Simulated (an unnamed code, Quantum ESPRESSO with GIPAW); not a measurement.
## Solid-state NMR of KAlH4 by GIPAW

Aim: the magnetic shielding tensor of every site in KAlH4 and the field gradients at its nuclei.

Program: Quantum ESPRESSO with GIPAW 8.0dev (patched build). Level of theory: DFT, PBEsol, plane-wave PAW (pslibrary 1.0.0 recipes), scalar-relativistic, GIPAW; a patched development version of the program. Results are calculated unless marked as measured.

**1. Starting point**

The structure is tetragonal, space group I4_1/a (No. 88). Conventional cell: a = 5.442 Å, b = 5.442 Å, c = 12.661 Å, α = 90.00°, β = 90.00°, γ = 90.00°. K has 8 H at 2.73 to 2.79 Å nearest. Al has 4 H at 1.64 Å nearest. H has 1 Al at 1.64 Å and 3 H at 2.67 to 2.73 Å and 2 K at 2.73 to 2.79 Å nearest. Farther neighbours are not listed.

The cell is an entry of the Crystallography Open Database; it need not be the form that is stable at ambient conditions.

This structure had its atoms relaxed beforehand (DFT, PBEsol-D3(BJ), plane-wave PAW, default files (PAW set soft_2), scalar-relativistic, the unnamed code), starting from the database entry, since shieldings follow bond lengths closely.

**2. The SCF step**

First the ground state. The response equations take the occupied wavefunctions as exact, so conv_thr is set much tighter than for an energy. No empty states are asked for: the response is solved without them. The mesh has a spacing of 0.33 Å⁻¹ at most, and the FFT grid is set by hand so that the symmetry maps it on itself, as gipaw.x requires. The PAW files were made with ld1.x from the pslibrary 1.0.0 recipes, with GIPAW reconstruction switched on.

Input file scf.in:

```
&control
  calculation = 'scf'
  prefix = 'x'
  outdir = './tmp/'
  pseudo_dir = './'
/
&system
  ibrav = 0
  nat = 12
  ntyp = 3
  ecutwfc = 55
  ecutrho = 330
  nbnd = 16
  nr1 = 96
  nr2 = 96
  nr3 = 96
/
&electrons
  conv_thr = 1.0d-10
  mixing_beta = 0.7
  electron_maxstep = 100
/
ATOMIC_SPECIES
  K 39.098 K.pbesol-spn-kjpaw_psl.1.0.0-gipaw.UPF
  Al 26.982 Al.pbesol-n-kjpaw_psl.1.0.0-gipaw.UPF
  H 1.008 H.pbesol-kjpaw_psl.1.0.0-gipaw.UPF
CELL_PARAMETERS angstrom
  -2.72100000 2.72100000 6.33050000
  2.72100000 -2.72100000 6.33050000
  2.72100000 2.72100000 -6.33050000
ATOMIC_POSITIONS crystal
  K 0.50000000 0.50000000 -0.00000000
  K 0.25000000 0.75000000 0.50000000
  Al 0.00000000 -0.00000000 0.00000000
  Al 0.75000000 0.25000000 0.50000000
  H 0.05378846 0.22621742 0.63448331
  H 0.16930515 0.30378846 0.32757104
  H 0.59173411 0.41930515 0.36551669
  H 0.97621742 0.84173411 0.67242896
  H 0.69621154 0.02378258 0.86551669
  H 0.58069485 0.94621154 0.17242896
  H 0.15826589 0.83069485 0.13448331
  H 0.77378258 0.40826589 0.82757104
K_POINTS automatic
  5 5 5 0 0 0
```

On the command line:

```bash
mpirun -np 4 pw.x -nk 4 -in scf.in > scf.out
```

The program printed:

```text
using ibrav=0 with symmetry is DISCOURAGED, use correct ibrav instead

     bravais-lattice index     =            0
     lattice parameter (alat)  =      13.9997  a.u.
     unit-cell volume          =    1265.1782 (a.u.)^3
     number of atoms/cell      =           12
     number of atomic types    =            3
     number of electrons       =        32.00
     number of Kohn-Sham states=           16
     kinetic-energy cutoff     =      55.0000  Ry
     charge density cutoff     =     330.0000  Ry
     scf convergence threshold =      1.0E-10
     mixing beta               =       0.7000
     number of iterations used =            8  plain     mixing
     Exchange-correlation= SLA-PW-PSX-PSC
                           (   1   4  10   8   0   0   0)
[...]
K                 9.00    39.09800     K ( 1.00)
     Al                3.00    26.98200     Al( 1.00)
     H                 1.00     1.00800     H ( 1.00)

      8 Sym. Ops., with inversion, found ( 4 have fractional translation)
[...]
number of k points=    21
[...]
Dense  grid:   128121 G-vectors     FFT dimensions: (  96,  96,  96)

     Smooth grid:    69677 G-vectors     FFT dimensions: (  72,  72,  72)

     Initial potential from superposition of free atoms

     starting charge      31.9584, renormalised to      32.0000
     Starting wfcs are   32 randomized atomic wfcs

     Self-consistent Calculation

     iteration #  1     ecut=    55.00 Ry     beta= 0.70
     Davidson diagonalization with overlap
     ethr =  1.00E-02,  avg # of iterations =  2.0

     total energy              =    -309.06830425 Ry
     estimated scf accuracy    <       0.57752586 Ry

     iteration #  2     ecut=    55.00 Ry     beta= 0.70
     Davidson diagonalization with overlap
     ethr =  1.80E-03,  avg # of iterations =  2.0

     total energy              =    -309.11948844 Ry
     estimated scf accuracy    <       0.00841486 Ry

     iteration #  3     ecut=    55.00 Ry     beta= 0.70
     Davidson diagonalization with overlap
     ethr =  2.63E-05,  avg # of iterations =  4.0

     total energy              =    -309.12531590 Ry
     estimated scf accuracy    <       0.00120820 Ry

[...]
total energy              =    -309.12554510 Ry
[...]
iteration #  9     ecut=    55.00 Ry     beta= 0.70
     Davidson diagonalization with overlap
     ethr =  1.27E-11,  avg # of iterations =  2.0

     total energy              =    -309.12554510 Ry
     estimated scf accuracy    <          4.7E-10 Ry

     iteration # 10     ecut=    55.00 Ry     beta= 0.70
     Davidson diagonalization with overlap
     ethr =  1.48E-12,  avg # of iterations =  2.0

     End of self-consistent calculation
     [one-electron energies left out]

!    total energy              =    -309.12554510 Ry
     total all-electron energy =     -3384.032274 Ry
     estimated scf accuracy    <          4.4E-11 Ry

     The total energy is the sum of the following terms:
     one-electron contribution =     -56.73922914 Ry
     hartree contribution      =      36.29718048 Ry
     xc contribution           =     -32.71531824 Ry
     ewald contribution        =     -80.74579603 Ry
     one-center paw contrib.   =    -175.22238216 Ry

     convergence has been achieved in  10 iterations
[...]
JOB DONE.
```

Elapsed: 56 s, on 4 MPI ranks of Arm Neoverse V1, shared host; peak memory 1.1 GiB.

It converged in 10 cycles to an estimated accuracy of 4e-11 Ry, on 21 irreducible k-points.

**3. Magnetic response**

The job finds the current that a weak uniform field induces (applied as a long wave, q_gipaw) and the field that this current makes at each nucleus. On atoms with p or d valence electrons much of the paramagnetic part arises close to the nucleus, where the PAW partial waves rebuild the true states. pawproj makes the reconstruction use the PAW data sets' own projectors.

Input file nmr.in:

```
&inputgipaw
  job = 'nmr'
  prefix = 'x'
  tmp_dir = './tmp/'
  restart_mode = 'from_scratch'
  verbosity = 'low'
  q_gipaw = 0.01
  spline_ps = .true.
  conv_threshold = 1.0d-11
  use_nmr_macroscopic_shape = .false.
  pawproj(1) = .true.
  pawproj(2) = .true.
  pawproj(3) = .true.
/
```

On the command line:

```bash
mpirun -np 4 gipaw.x -in nmr.in > nmr.out
```

The program printed:

```text
[banner, memory and clock lines left out]
[a note of our patched build left out]

     Parallelizing q-star over 1 images

     IMPORTANT: XC functional enforced from input :
     Exchange-correlation= PBESOL
                           (   1   4  10   8   0   0   0)
     Any further DFT definition will be discarded
     Please, verify this is what you really want

[...]
projs nearly linearly dependent: l=0  n1,n2= 1, 2  s=  0.99583929
[...]
projs nearly linearly dependent: l=0  n1,n2= 1, 2  s=  0.99970544
[...]
alpha_pv=     56.0544 eV

     spline_ps is .false., expect some extrapolation errors

     q-space interpolation up to    66.00 Rydberg

     GIPAW job: nmr
     NMR macroscopic correction: no
[...]
Computing the magnetic susceptibility     isolve=0    ethr=  0.1000E-10
     Starting from scratch
     k-point #    1 of    21      pool #  1    cpu time:       1.8
[...]
End of magnetic susceptibility calculation

     f-sum rule (1st term):
           -33.3110          0.0000         -0.0000
            -0.0000        -33.3110         -0.0000
            -0.0000         -0.0000        -33.3095

     f-sum rule (2nd term):
            -0.1913         -0.0000         -0.0000
             0.0000         -0.1913         -0.0000
             0.0000          0.0000         -0.1926

     f-sum rule (should be   -33.5004):
           -33.5023         -0.0000         -0.0000
             0.0000        -33.5023         -0.0000
            -0.0000         -0.0000        -33.5021

[... susceptibilities left out ...]
     Contributions to the NMR chemical shifts: -------------------------------

     Macroscopic shape contribution in ppm:                    0.00
             0.0000          0.0000          0.0000
             0.0000          0.0000          0.0000
             0.0000          0.0000          0.0000

     Core contribution in ppm:

     Atom  1  K   pos: (  0.000000  0.000000  0.854515)  core sigma:        1192.38
     Atom  2  K   pos: (  0.367291  0.000000  0.427257)  core sigma:        1192.38
     Atom  3  Al  pos: (  0.000000  0.000000  0.000000)  core sigma:         765.91
     Atom  4  Al  pos: (  0.000000  0.367291  0.427257)  core sigma:         765.91
     Atom  5  H   pos: (  0.296371  0.169708 -0.302906)  core sigma:           0.00
     Atom  6  H   pos: (  0.169708  0.070919  0.124351)  core sigma:           0.00
     Atom  7  H   pos: (  0.070919  0.197582  0.551608)  core sigma:           0.00
     Atom  8  H   pos: (  0.197582  0.296371  0.978866)  core sigma:           0.00
     Atom  9  H   pos: (  0.070919  0.564873 -0.124351)  core sigma:           0.00
     Atom 10  H   pos: (  0.197582 -0.070919  1.157421)  core sigma:           0.00
     Atom 11  H   pos: (  0.296371 -0.197582  0.730163)  core sigma:           0.00
     Atom 12  H   pos: (  0.169708  0.438210  0.302906)  core sigma:           0.00

     Bare contribution in ppm:

     Atom  1  K   pos: (  0.000000  0.000000  0.854515)  bare sigma:         123.24
[...]
Atom  2  K   pos: (  0.367291  0.000000  0.427257)  bare sigma:         123.24
[...]
Atom  3  Al  pos: (  0.000000  0.000000  0.000000)  bare sigma:          -9.55
[...]
Atom  4  Al  pos: (  0.000000  0.367291  0.427257)  bare sigma:          -9.55
[...]
Atom  5  H   pos: (  0.296371  0.169708 -0.302906)  bare sigma:          21.31
[...]
Atom  6  H   pos: (  0.169708  0.070919  0.124351)  bare sigma:          21.31
[...]
Atom  7  H   pos: (  0.070919  0.197582  0.551608)  bare sigma:          21.31
[...]
Atom  8  H   pos: (  0.197582  0.296371  0.978866)  bare sigma:          21.31
[...]
Atom  9  H   pos: (  0.070919  0.564873 -0.124351)  bare sigma:          21.31
[...]
Atom 10  H   pos: (  0.197582 -0.070919  1.157421)  bare sigma:          21.31
[...]
Atom 11  H   pos: (  0.296371 -0.197582  0.730163)  bare sigma:          21.31
[...]
Atom 12  H   pos: (  0.169708  0.438210  0.302906)  bare sigma:          21.31
[...]
Diamagnetic contribution in ppm:

     Atom  1  K   pos: (  0.000000  0.000000  0.854515)  dia sigma:          -3.53
[...]
Atom  2  K   pos: (  0.367291  0.000000  0.427257)  dia sigma:          -3.53
[...]
Atom  3  Al  pos: (  0.000000  0.000000  0.000000)  dia sigma:           2.45
[...]
Atom  4  Al  pos: (  0.000000  0.367291  0.427257)  dia sigma:           2.45
[...]
Atom  5  H   pos: (  0.296371  0.169708 -0.302906)  dia sigma:           0.97
[...]
Atom  6  H   pos: (  0.169708  0.070919  0.124351)  dia sigma:           0.97
[...]
Atom  7  H   pos: (  0.070919  0.197582  0.551608)  dia sigma:           0.97
[...]
Atom  8  H   pos: (  0.197582  0.296371  0.978866)  dia sigma:           0.97
[...]
Atom  9  H   pos: (  0.070919  0.564873 -0.124351)  dia sigma:           0.97
[...]
Atom 11  H   pos: (  0.296371 -0.197582  0.730163)  dia sigma:           0.97
[...]
Atom 12  H   pos: (  0.169708  0.438210  0.302906)  dia sigma:           0.97
[...]
Paramagnetic contribution in ppm:

     Atom  1  K   pos: (  0.000000  0.000000  0.854515)  para sigma:        -232.39
[...]
Atom  2  K   pos: (  0.367291  0.000000  0.427257)  para sigma:        -232.39
[...]
Atom  3  Al  pos: (  0.000000  0.000000  0.000000)  para sigma:        -316.48
[...]
Atom  4  Al  pos: (  0.000000  0.367291  0.427257)  para sigma:        -316.48
[...]
Atom  5  H   pos: (  0.296371  0.169708 -0.302906)  para sigma:           0.00
[...]
Atom  6  H   pos: (  0.169708  0.070919  0.124351)  para sigma:           0.00
[...]
Atom  7  H   pos: (  0.070919  0.197582  0.551608)  para sigma:           0.00
[...]
Atom  8  H   pos: (  0.197582  0.296371  0.978866)  para sigma:           0.00
[...]
Atom  9  H   pos: (  0.070919  0.564873 -0.124351)  para sigma:           0.00
[...]
Atom 10  H   pos: (  0.197582 -0.070919  1.157421)  para sigma:           0.00
[...]
Atom 11  H   pos: (  0.296371 -0.197582  0.730163)  para sigma:           0.00
[...]
Atom 12  H   pos: (  0.169708  0.438210  0.302906)  para sigma:           0.00
[...]
Paramagnetic US occ-occ contribution in ppm:

     Atom  1  K   pos: (  0.000000  0.000000  0.854515)  para_oo sigma:           0.08
[...]
Atom  2  K   pos: (  0.367291  0.000000  0.427257)  para_oo sigma:           0.08
[...]
Atom  3  Al  pos: (  0.000000  0.000000  0.000000)  para_oo sigma:           0.01
[...]
Atom  4  Al  pos: (  0.000000  0.367291  0.427257)  para_oo sigma:           0.01
[...]
Atom  5  H   pos: (  0.296371  0.169708 -0.302906)  para_oo sigma:           0.00
[...]
Atom  6  H   pos: (  0.169708  0.070919  0.124351)  para_oo sigma:           0.00
[...]
Atom  7  H   pos: (  0.070919  0.197582  0.551608)  para_oo sigma:           0.00
[...]
Atom  8  H   pos: (  0.197582  0.296371  0.978866)  para_oo sigma:           0.00
[...]
Atom  9  H   pos: (  0.070919  0.564873 -0.124351)  para_oo sigma:           0.00
[...]
Atom 10  H   pos: (  0.197582 -0.070919  1.157421)  para_oo sigma:           0.00
[...]
Atom 11  H   pos: (  0.296371 -0.197582  0.730163)  para_oo sigma:           0.00
[...]
Atom 12  H   pos: (  0.169708  0.438210  0.302906)  para_oo sigma:           0.00
[...]
Paramagnetic US L_R Q_R contribution in ppm:

     Atom  1  K   pos: (  0.000000  0.000000  0.854515)  para_lq sigma:         109.00
[...]
Atom  2  K   pos: (  0.367291  0.000000  0.427257)  para_lq sigma:         109.00
[...]
Atom  3  Al  pos: (  0.000000  0.000000  0.000000)  para_lq sigma:           7.64
[...]
Atom  4  Al  pos: (  0.000000  0.367291  0.427257)  para_lq sigma:           7.64
[...]
Atom  5  H   pos: (  0.296371  0.169708 -0.302906)  para_lq sigma:           0.00
[...]
Atom  6  H   pos: (  0.169708  0.070919  0.124351)  para_lq sigma:           0.00
[...]
Atom  7  H   pos: (  0.070919  0.197582  0.551608)  para_lq sigma:           0.00
[...]
Atom  8  H   pos: (  0.197582  0.296371  0.978866)  para_lq sigma:           0.00
[...]
Atom  9  H   pos: (  0.070919  0.564873 -0.124351)  para_lq sigma:           0.00
[...]
Atom 10  H   pos: (  0.197582 -0.070919  1.157421)  para_lq sigma:           0.00
[...]
Atom 11  H   pos: (  0.296371 -0.197582  0.730163)  para_lq sigma:           0.00
[...]
Atom 12  H   pos: (  0.169708  0.438210  0.302906)  para_lq sigma:           0.00
[...]
Total NMR chemical shifts in ppm: ---------------------------------------
     (adopting the Simpson convention for anisotropy and asymmetry)-----------

     Atom  1  K   pos: (  0.000000  0.000000  0.854515)  Total sigma:        1188.79
          1186.5725         -0.0616         -0.0000
             0.0616       1186.5725         -0.0000
            -0.0000          0.0000       1193.2275

     K       1    anisotropy:      6.65    eta:    0.0000
[...]
Atom  2  K   pos: (  0.367291  0.000000  0.427257)  Total sigma:        1188.79
[... its tensor is left out ...]
     Atom  3  Al  pos: (  0.000000  0.000000  0.000000)  Total sigma:         449.98
           446.7713         -1.5784         -0.0000
             1.5784        446.7713         -0.0000
            -0.0000         -0.0000        456.4088

     Al      3    anisotropy:      9.64    eta:    0.0000
[...]
Atom  4  Al  pos: (  0.000000  0.367291  0.427257)  Total sigma:         449.98
[... its tensor is left out ...]
     Atom  5  H   pos: (  0.296371  0.169708 -0.302906)  Total sigma:          22.27
            22.5533         -0.1871          0.5064
            -0.1784         21.8070          0.6434
             0.5205          0.7736         22.4564

     H       5    anisotropy:     -1.60    eta:    0.6313
[...]
Atom  6  H   pos: (  0.169708  0.070919  0.124351)  Total sigma:          22.27
[... its tensor is left out ...]
     Atom  7  H   pos: (  0.070919  0.197582  0.551608)  Total sigma:          22.27
[... its tensor is left out ...]
     Atom  8  H   pos: (  0.197582  0.296371  0.978866)  Total sigma:          22.27
[... its tensor is left out ...]
     Atom  9  H   pos: (  0.070919  0.564873 -0.124351)  Total sigma:          22.27
[... its tensor is left out ...]
     Atom 10  H   pos: (  0.197582 -0.070919  1.157421)  Total sigma:          22.27
[... its tensor is left out ...]
     Atom 11  H   pos: (  0.296371 -0.197582  0.730163)  Total sigma:          22.27
[... its tensor is left out ...]
     Atom 12  H   pos: (  0.169708  0.438210  0.302906)  Total sigma:          22.27
[... its tensor is left out ...]
```

The job ended after 10 min (4 MPI ranks; peak memory 0.9 GiB).

The f-sum rule is met to 0.0019 of 33.5 (0.006 %). Converged shieldings require that this miss be small, but a small miss does not prove them.

From the symmetric part of each tensor, with principal values σ11 ≤ σ22 ≤ σ33: σ_iso is their mean, the span is σ33 − σ11 and the skew 3(σ_iso − σ22)/span. (gipaw.x prints an anisotropy in another convention.)

```
site  atom no.  atoms in cell  σ_iso (ppm)  span (ppm)   skew
   K         1              2       1188.8         6.7   1.00
  Al         3              2        450.0         9.6   1.00
   H         5              8        22.27        1.93  -0.30
```

The macroscopic shape term is switched off. For a spherical sample the valence susceptibility of this run would add about 5 ppm to every site, a rough estimate, since the susceptibility converges slowly and lacks part of the PAW terms. Differences within the crystal don't depend on it, but shieldings of different compounds can't be compared to better than a few ppm without it.

An axis of order three or more runs through K and Al, so two principal values coincide and the skew is ±1. In this run the largest span is that of Al (site symmetry -4), with principal values 446.8, 446.8 and 456.4 ppm.

How the isotropic values are made up (ppm). The core part is that of the free atom's core; bare is the current of the smooth valence states; the last two are what the PAW spheres add to the diamagnetic and the paramagnetic current:

```
site    core   bare  reconstruction, dia  reconstruction, para
   K  1192.4  123.2                 -3.5                -123.3
  Al   765.9   -9.5                  2.5                -308.8
   H     0.0   21.3                  1.0                   0.0
```

(Continued in part 2 of 2.)

[Banner, clock, file and message-heading lines were taken out of the pw.x and gipaw.x logs.]

[Logs are printed without paths, hosts, clocks, repeated set-up lines and the standing remarks that a program may print on its own settings, such as how far it seeks lower states.]

[Hosts, paths, dates, database ids (printed as entryN), source tags and the programs' standing remarks are cut or masked in the printed files.]

[Where no reference line passes its bar on scatter, no shift is given, so a measured shift of this compound may stand uncompared.]
